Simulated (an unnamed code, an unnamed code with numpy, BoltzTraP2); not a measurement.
# Band extrema and thermoelectric coefficients of PbSe, part 2 of 4

Aim: where do the bands of PbSe have their extrema, how heavy are electrons and holes, and what Seebeck coefficient follows?

unnamed code; DFT LDA, scalar-relativistic, plane waves, PAW.

So far, gap on the ground-state mesh (eV): step 2 (a first look on a coarse mesh) 1.11; step 3 (relaxing cell and atoms, k-mesh 8×8×6, smearing width 0.02 eV) 0.816. The relaxed cell has a, b, c = 4.197, 11.653, 4.369 Å (conventional setting).

### 5. Tight relaxation

The runs that follow take small differences, which need a base closer to rest than an ordinary relaxation gives.

Input file input.yaml:

```yaml
crystal:
  lattice:
    - [2.0985589122, -5.8265026857, 0.0]
    - [2.0985589122, 5.8265026857, 0.0]
    - [0.0, 0.0, 4.3688956415]
  atoms:
    - { symbol: Pb, position: [0.626383593, 0.373616407, 0.75] }
    - { symbol: Pb, position: [0.373616407, 0.626383593, 0.25] }
    - { symbol: Se, position: [0.8665324634, 0.1334675366, 0.75] }
    - { symbol: Se, position: [0.1334675366, 0.8665324634, 0.25] }
kpoints:
  mp_grid: { grid: [8, 8, 6] }
hamiltonian:
  xc: lda
scf:
  occupations: { method: fixed }
output:
  forces: true
  stress: true
  eigenvalues: true
relax:
  adjacent_minimum: "off"
  f_tol: 0.001
  max_steps: 60
  cell: { stress_tol: 0.01 }
```

The run is started by

```
dft run input.yaml --threads 2 --pin off --max-ram 5120MiB --backend cpu --events-out ev --progress --plain --runs-dir out
```

Numbers of over 12 decimals in the logs are rounded to 6 here.

What it wrote:

```text
[...]
Crystal: 4 atoms, lattice volume = 106.839 Å³
Basis set: ecut = 420 eV, 2063 PW (Γ)
Bands: 36, of which v1, the nominal top of the filled ones, is band 30 counted from 1 (29 counted from 0)
Symmetry: 8 space group operations
[...]
k-points: 84 of 384
[...]
--- Relaxed structure (3 steps of the walk, 3 accepted, 1 SCFs on fresh bases) ---
[...]
cell:  # Å, volume = 106.8018 Å³
    - [2.098053, -5.826847, 0]
    - [2.098053, 5.826847, 0]
    - [0, 0, 4.368158]
  atoms:
    - { symbol: Pb, position: [0.626348, 0.373652, 0.750000] }
    - { symbol: Pb, position: [0.373652, 0.626348, 0.25] }
    - { symbol: Se, position: [0.866590, 0.133410, 0.750000] }
    - { symbol: Se, position: [0.133410, 0.866590, 0.25] }
[key lines of the parts left out:]
SCF converged after 5 iterations
Free energy (F): -33973.143374 eV
Fermi energy:    9.262393 eV
P = ⅓ Tr σ = 0.0005 GPa (0.005 kbar)
```

Elapsed: 9.3 s, on 2 threads of AMD EPYC 9R45, shared host; peak memory 0.62 GiB; 18 s of CPU time.

Little changed from the start: no atom moved by 0.005 Å and no cell edge by 0.1 %.

Numbers from this step:

- pressure: 5.03e-4 GPa
- volume per atom: 26.70 Å³
- gap on the ground-state mesh: 0.8114 eV
- direct gap on the ground-state mesh: 0.9518 eV

### 6. Band mesh and path

Transport needs the bands over the whole zone. They are solved at fixed density on 14×14×12 points, with empty bands.

Input file input.yaml:

```yaml
crystal:
  lattice:
    - [2.0980527452, -5.8268473988, 0.0]
    - [2.0980527452, 5.8268473988, 0.0]
    - [0.0, 0.0, 4.3681579262]
  atoms:
    - { symbol: Pb, position: [0.6263483538, 0.3736516462, 0.75] }
    - { symbol: Pb, position: [0.3736516462, 0.6263483538, 0.25] }
    - { symbol: Se, position: [0.8665900195, 0.1334099805, 0.75] }
    - { symbol: Se, position: [0.1334099805, 0.8665900195, 0.25] }
kpoints:
  mp_grid: { grid: [8, 8, 6] }
  band_path:
    path:
      - [[0.0, 0.0, 0.0], [-0.5, 0.5, 0.0], [-0.28241198, 0.71758802, 0.0]]
      - [[0.28241198, 0.28241198, 0.0], [0.0, 0.0, 0.0], [0.0, 0.0, 0.5], [0.28241198, 0.28241198, 0.5]]
      - [[-0.28241198, 0.71758802, 0.5], [-0.5, 0.5, 0.5], [-0.5, 0.5, 0.0]]
      - [[0.0, 0.0, 0.0], [0.0, 0.5, 0.0], [0.0, 0.5, 0.5], [0.0, 0.0, 0.5], [-0.5, 0.5, 0.5]]
    npoints: 8
hamiltonian:
  xc: lda
scf:
  occupations: { method: gaussian, width: 0.01 }
  n_extra_bands: 10
output:
  eigenvalues: true
  boltztrap: { nscf_kmesh: [14, 14, 12] }
checkpoint:
  read: start.run
  write: ck
  compress: false
  write_wavefunctions: false
  write_every: 100000
```

What it wrote:

```text
[...]
Crystal: 4 atoms, lattice volume = 106.802 Å³
Basis set: ecut = 420 eV, 2063 PW (Γ)
Bands: 40, of which v1, the nominal top of the filled ones, is band 30 counted from 1 (29 counted from 0)
Symmetry: 8 space group operations
[...]
k-points: 84 of 384
[...]
SCF iter   7: F=-33973.143374 eV  HF=-33973.143374 eV  |F-HF|=0.00e0  |Δ(HF+E_count)|=    0.00e0  Δρ=3.91e-8  dr2=9.64e-13  ethr=1.00e-12  ⟨swp⟩=1.2  Hψ=7269  notcnv=0
SCF 1 converged in 7 iterations: F = -33973.143374 eV  dr2 = 9.64e-13
[...]
NSCF: frozen V_eff on 92 k-points
[...]
SCF converged after 7 iterations
Free energy (F): -33973.143374 eV
[...]
Internal energy: -33973.143374 eV  (E = F + TS)
E sigma→0 (E₀):  -33973.143374 eV
Fermi energy:    9.668135 eV
[...]
--- Band table (eV; the first three rows and the last of 84) ---
  k-point 0: bands = [... 26 lower, 6.9278, 7.2970, 7.7496, 8.6318, 13.4553, 13.5740, 14.0399, 14.5263, ... 6 higher]
  k-point 1: bands = [... 26 lower, 7.1442, 7.5026, 8.0637, 8.4113, 13.0018, 13.2365, 13.3568, 13.7959, ... 6 higher]
  k-point 2: bands = [... 26 lower, 7.7112, 7.9999, 8.4052, 8.7909, 11.5676, 11.5710, 11.9136, 12.2950, ... 6 higher]
  k-point 83: bands = [... 26 lower, 8.3191, 8.3191, 8.6655, 8.6655, 10.4781, 10.4781, 12.0600, 12.0600, ... 6 higher]
```

The job ended after 11 s (2 threads; peak memory 0.97 GiB; 22 s of CPU time).

The electronic bands at the labelled points (eV, zero at the Fermi level of the run; v1 is the highest filled band, c1 the lowest empty one):

```
     point     v4     v3     v2     v1    c1    c2    c3    c4
         Γ  -2.74  -2.37  -1.92  -1.04  3.79  3.91  4.37  4.86
   halfway  -3.13  -2.23  -1.92  -0.95  2.67  3.38  4.13  4.38
         Y  -2.73  -1.95  -1.66  -1.26  0.61  3.70  3.78  4.04
   halfway  -2.35  -1.96  -1.27  -1.17  0.39  2.36  2.47  3.73
        C0  -1.69  -1.59  -1.02  -0.91  0.73  0.81  0.86  2.09
jump to Σ0  -1.69  -1.59  -1.02  -0.91  0.73  0.81  0.86  2.09
   halfway  -2.25  -1.43  -1.09  -1.04  1.28  2.52  2.67  3.02
         Γ  -2.74  -2.37  -1.92  -1.04  3.79  3.91  4.37  4.86
   halfway  -2.27  -1.93  -1.41  -1.27  2.62  2.79  2.88  3.36
         Z  -1.44  -1.44  -0.41  -0.41  0.88  0.88  1.73  1.73
   halfway  -3.12  -3.12  -2.54  -2.54  3.49  3.49  4.52  4.52
        A0  -3.48  -3.48  -1.88  -1.88  2.56  2.56  5.17  5.17
jump to E0  -3.48  -3.48  -1.88  -1.88  2.56  2.56  5.17  5.17
   halfway  -1.74  -1.74  -1.36  -1.36  1.31  1.31  3.69  3.69
         T  -1.35  -1.35  -1.00  -1.00  0.81  0.81  2.39  2.39
   halfway  -1.99  -1.38  -1.13  -1.05  0.77  1.31  2.95  3.99
         Y  -2.73  -1.95  -1.66  -1.26  0.61  3.70  3.78  4.04
 jump to Γ  -2.74  -2.37  -1.92  -1.04  3.79  3.91  4.37  4.86
   halfway  -2.36  -1.59  -1.59  -0.84  1.76  2.73  2.79  3.57
         S  -1.90  -1.46  -1.06  -0.70  0.97  1.02  1.03  2.25
   halfway  -3.00  -2.97  -1.98  -1.50  2.06  3.02  3.04  3.77
         R  -4.06  -4.06  -1.78  -1.78  2.54  2.54  5.29  5.29
   halfway  -3.10  -3.10  -2.15  -2.15  3.22  3.22  3.88  3.88
         Z  -1.44  -1.44  -0.41  -0.41  0.88  0.88  1.73  1.73
   halfway  -1.55  -1.55  -0.68  -0.68  1.22  1.22  2.05  2.05
         T  -1.35  -1.35  -1.00  -1.00  0.81  0.81  2.39  2.39
```

The path shows a direct gap of 0.56 eV (valence top between Σ0 and Γ, conduction bottom between Σ0 and Γ).

### 7. Search between mesh points

An extremum need not lie on a mesh point. Small steps around each candidate give slope and curvature, and a Newton step moves towards the true extremum.

input.yaml, the sections that differ from step 6:

```yaml
kpoints:
  mp_grid: { grid: [8, 8, 6] }
output:
  eigenvalues: true
  eigenstates:
    kpoints:
      - [0.214285714, 0.214285714, 0.0]
      - [0.23326516, 0.23326516, 0.0]
      - [0.161574774, 0.266996655, 0.0]
      - [0.214285714, 0.214285714, 0.039515315]
      - [0.190433945, 0.264978473, 0.0]
      - [0.264978473, 0.190433945, 0.0]
      - [0.227706209, 0.227706209, 0.027941548]
      - [0.227706209, 0.227706209, -0.027941548]
      [... 87 more points cut here ...]
# crystal, hamiltonian, scf, checkpoint: as in step 6
```

What it wrote:

```text
[...]
Crystal: 4 atoms, lattice volume = 106.802 Å³
Basis set: ecut = 420 eV, 2063 PW (Γ)
Bands: 40, of which v1, the nominal top of the filled ones, is band 30 counted from 1 (29 counted from 0)
Symmetry: 8 space group operations
[...]
k-points: 84 of 384
[...]
SCF iter   7: F=-33973.143374 eV  HF=-33973.143374 eV  |F-HF|=0.00e0  |Δ(HF+E_count)|=    0.00e0  Δρ=3.91e-8  dr2=9.64e-13  ethr=1.00e-12  ⟨swp⟩=1.2  Hψ=7269  notcnv=0
SCF 1 converged in 7 iterations: F = -33973.143374 eV  dr2 = 9.64e-13
[...]
SCF converged after 7 iterations
Free energy (F): -33973.143374 eV
[...]
Internal energy: -33973.143374 eV  (E = F + TS)
E sigma→0 (E₀):  -33973.143374 eV
Fermi energy:    9.668135 eV
[...]
--- Band table (eV; the first three rows and the last of 84) ---
  k-point 0: bands = [... 26 lower, 6.9278, 7.2970, 7.7496, 8.6318, 13.4553, 13.5740, 14.0399, 14.5263, ... 6 higher]
  k-point 1: bands = [... 26 lower, 7.1442, 7.5026, 8.0637, 8.4113, 13.0018, 13.2365, 13.3568, 13.7959, ... 6 higher]
  k-point 2: bands = [... 26 lower, 7.7112, 7.9999, 8.4052, 8.7909, 11.5676, 11.5710, 11.9136, 12.2950, ... 6 higher]
  k-point 83: bands = [... 26 lower, 8.3191, 8.3191, 8.6655, 8.6655, 10.4781, 10.4781, 12.0600, 12.0600, ... 6 higher]
```

Wall time 4.6 s (2 threads); peak memory 0.61 GiB; 8.9 s of CPU time.

### 8. Search between mesh points

input.yaml, the sections that differ from step 7:

```yaml
output:
  eigenvalues: true
  eigenstates:
    kpoints:
      - [0.210750463, 0.210750463, 0.0]
      - [0.217076945, 0.217076945, 0.0]
      - [0.19318015, 0.228320777, 0.0]
      - [0.210750463, 0.210750463, 0.013171772]
      - [0.202799873, 0.227648049, 0.0]
      - [0.227648049, 0.202799873, 0.0]
      - [0.215223961, 0.215223961, 0.009313849]
      - [0.215223961, 0.215223961, -0.009313849]
      [... 87 more points cut here ...]
# crystal, kpoints, hamiltonian, scf, checkpoint: as in step 7
```

What it wrote:

```text
[...]
Crystal: 4 atoms, lattice volume = 106.802 Å³
Basis set: ecut = 420 eV, 2063 PW (Γ)
Bands: 40, of which v1, the nominal top of the filled ones, is band 30 counted from 1 (29 counted from 0)
Symmetry: 8 space group operations
[...]
k-points: 84 of 384
[...]
--- Band table (eV; the first three rows and the last of 84) ---
  k-point 0: bands = [... 26 lower, 6.9278, 7.2970, 7.7496, 8.6318, 13.4553, 13.5740, 14.0399, 14.5263, ... 6 higher]
  k-point 1: bands = [... 26 lower, 7.1442, 7.5026, 8.0637, 8.4113, 13.0018, 13.2365, 13.3568, 13.7959, ... 6 higher]
  k-point 2: bands = [... 26 lower, 7.7112, 7.9999, 8.4052, 8.7909, 11.5676, 11.5710, 11.9136, 12.2950, ... 6 higher]
  k-point 83: bands = [... 26 lower, 8.3191, 8.3191, 8.6655, 8.6655, 10.4781, 10.4781, 12.0600, 12.0600, ... 6 higher]
[key lines of the parts left out:]
SCF converged after 7 iterations
Free energy (F): -33973.143374 eV
Fermi energy:    9.668135 eV
```

Run time: 4.5 s. Hardware: 2 threads; peak memory 0.61 GiB; 8.7 s of CPU time.

### 9. Effective masses

Central differences along 13 directions give the curvature at each extremum. Two step lengths are used, which the caption names.

input.yaml, the sections that differ from step 8:

```yaml
output:
  eigenvalues: true
  eigenstates:
    kpoints:
      - [0.209207136, 0.209207136, 0.0]
      - [0.21187846, 0.21187846, 0.0]
      - [0.201788163, 0.216626108, 0.0]
      - [0.209207136, 0.209207136, 0.005561711]
      - [0.205850041, 0.216342053, 0.0]
      - [0.216342053, 0.205850041, 0.0]
      - [0.211096047, 0.211096047, 0.003932724]
      - [0.211096047, 0.211096047, -0.003932724]
      [... 257 more points cut here ...]
# crystal, kpoints, hamiltonian, scf, checkpoint: as in step 8
```

What it wrote:

```text
[...]
Crystal: 4 atoms, lattice volume = 106.802 Å³
Basis set: ecut = 420 eV, 2063 PW (Γ)
Bands: 40, of which v1, the nominal top of the filled ones, is band 30 counted from 1 (29 counted from 0)
Symmetry: 8 space group operations
[...]
k-points: 84 of 384
[...]
SCF iter   7: F=-33973.143374 eV  HF=-33973.143374 eV  |F-HF|=0.00e0  |Δ(HF+E_count)|=    0.00e0  Δρ=3.91e-8  dr2=9.64e-13  ethr=1.00e-12  ⟨swp⟩=1.2  Hψ=7269  notcnv=0
SCF 1 converged in 7 iterations: F = -33973.143374 eV  dr2 = 9.64e-13
[...]
SCF converged after 7 iterations
Free energy (F): -33973.143374 eV
[...]
Internal energy: -33973.143374 eV  (E = F + TS)
E sigma→0 (E₀):  -33973.143374 eV
Fermi energy:    9.668135 eV
[...]
--- Band table (eV; the first three rows and the last of 84) ---
  k-point 0: bands = [... 26 lower, 6.9278, 7.2970, 7.7496, 8.6318, 13.4553, 13.5740, 14.0399, 14.5263, ... 6 higher]
  k-point 1: bands = [... 26 lower, 7.1442, 7.5026, 8.0637, 8.4113, 13.0018, 13.2365, 13.3568, 13.7959, ... 6 higher]
  k-point 2: bands = [... 26 lower, 7.7112, 7.9999, 8.4052, 8.7909, 11.5676, 11.5710, 11.9136, 12.2950, ... 6 higher]
  k-point 83: bands = [... 26 lower, 8.3191, 8.3191, 8.6655, 8.6655, 10.4781, 10.4781, 12.0600, 12.0600, ... 6 higher]
```

Elapsed: 7.7 s, on 2 threads; peak memory 0.81 GiB.

This step gave:

```
gap                             : 0.552 eV
least direct gap at the extrema : 0.5536 eV
```

Principal masses from central differences at 0.008 and 0.03 1/Å; none where several bands meet, where no mass tensor could be fitted or where the gap at the point is too small for a parabola; further search points (duplicates, points on the flank of a listed extremum, points without a mass tensor) are left out. Band extrema:

```
      band              point      k1       k2     k3  valleys in the zone  degeneracy  E - E_VBM (eV)  direct gap there (eV)  m1 (m_e)  m2 (m_e)  m3 (m_e)  DOS mass of one valley (m_e)  conductivity mass (m_e)  non-parabolicity (1/eV)
conduction     Γ-SIGMA_0 0.74  0.2092   0.2092      0                    2           1           0.552                 0.5538    0.0756    0.0958     0.136                        0.0994                   0.0966                      1.3
conduction     (-0.61,0.39,0)  0.3891   0.3891      0                    2           1          0.6745                  1.561    0.0655      0.56      1.33                         0.365                    0.169                     0.48
   valence     Γ-SIGMA_0 0.73  0.2072   0.2072      0                    2           1               0                 0.5536    0.0786     0.114     0.719                         0.186                    0.131                      2.1
   valence  (0.31,-0.31,0.39)  0.3146  -0.3146  0.393                    4           1         -0.0479                 0.9969     0.111     0.116        14                         0.565                     0.17                      1.1
```

Cartesian directions of the cell. Directional masses, by row:

```
      band              point  branch from the edge  offset from the edge (eV)  m along 100 (m_e)  m along 010 (m_e)  m along 001 (m_e)  m along 110 (m_e)  m along 101 (m_e)  m along 011 (m_e)  m along 111 (m_e)
conduction     Γ-SIGMA_0 0.74                     1                          0             0.0755              0.136             0.0957              0.097             0.0846              0.112             0.0966
conduction     (-0.61,0.39,0)                     1                          0               0.56             0.0656               1.33              0.117              0.791              0.125              0.168
   valence     Γ-SIGMA_0 0.73                     1                          0             0.0785              0.725              0.114              0.142             0.0933              0.197              0.131
   valence  (0.31,-0.31,0.39)                     1                          0              0.111               2.59               0.12              0.213              0.116              0.367              0.208
```

The refined gap is 0.552 eV, 259 meV under the value on the ground-state mesh, which misses an extremum. Spin–orbit coupling is left out, and with these heavy atoms it can move the edges and change the masses.

### 10. Boltzmann transport at constant relaxation time

Boltzmann transport with one relaxation time: doping only moves the chemical potential, and τ drops out of the Seebeck and Hall coefficients.

This step: DFT LDA, scalar-relativistic, plane waves, PAW (unnamed code with numpy post-processing).

Numbers from this step:

| Quantity | Value |
| --- | --- |
| hole density-of-states mass at 300 K | 0.451 m_e, all valleys |
| electron density-of-states mass at 300 K | 0.156 m_e, all valleys; rough where light |
| gap used | 0.552 eV |

(Part 2 of 4 ends here.)

[Launcher and loader lines and one remark on files are left out of these logs.]

[Logs are printed without paths, hosts, clocks, repeated set-up lines and the standing remarks that a program may print on its own settings, such as how far it seeks lower states.]

[Hosts, paths, dates, database ids (printed as entryN), source tags and the programs' standing remarks are cut or masked in the printed files.]
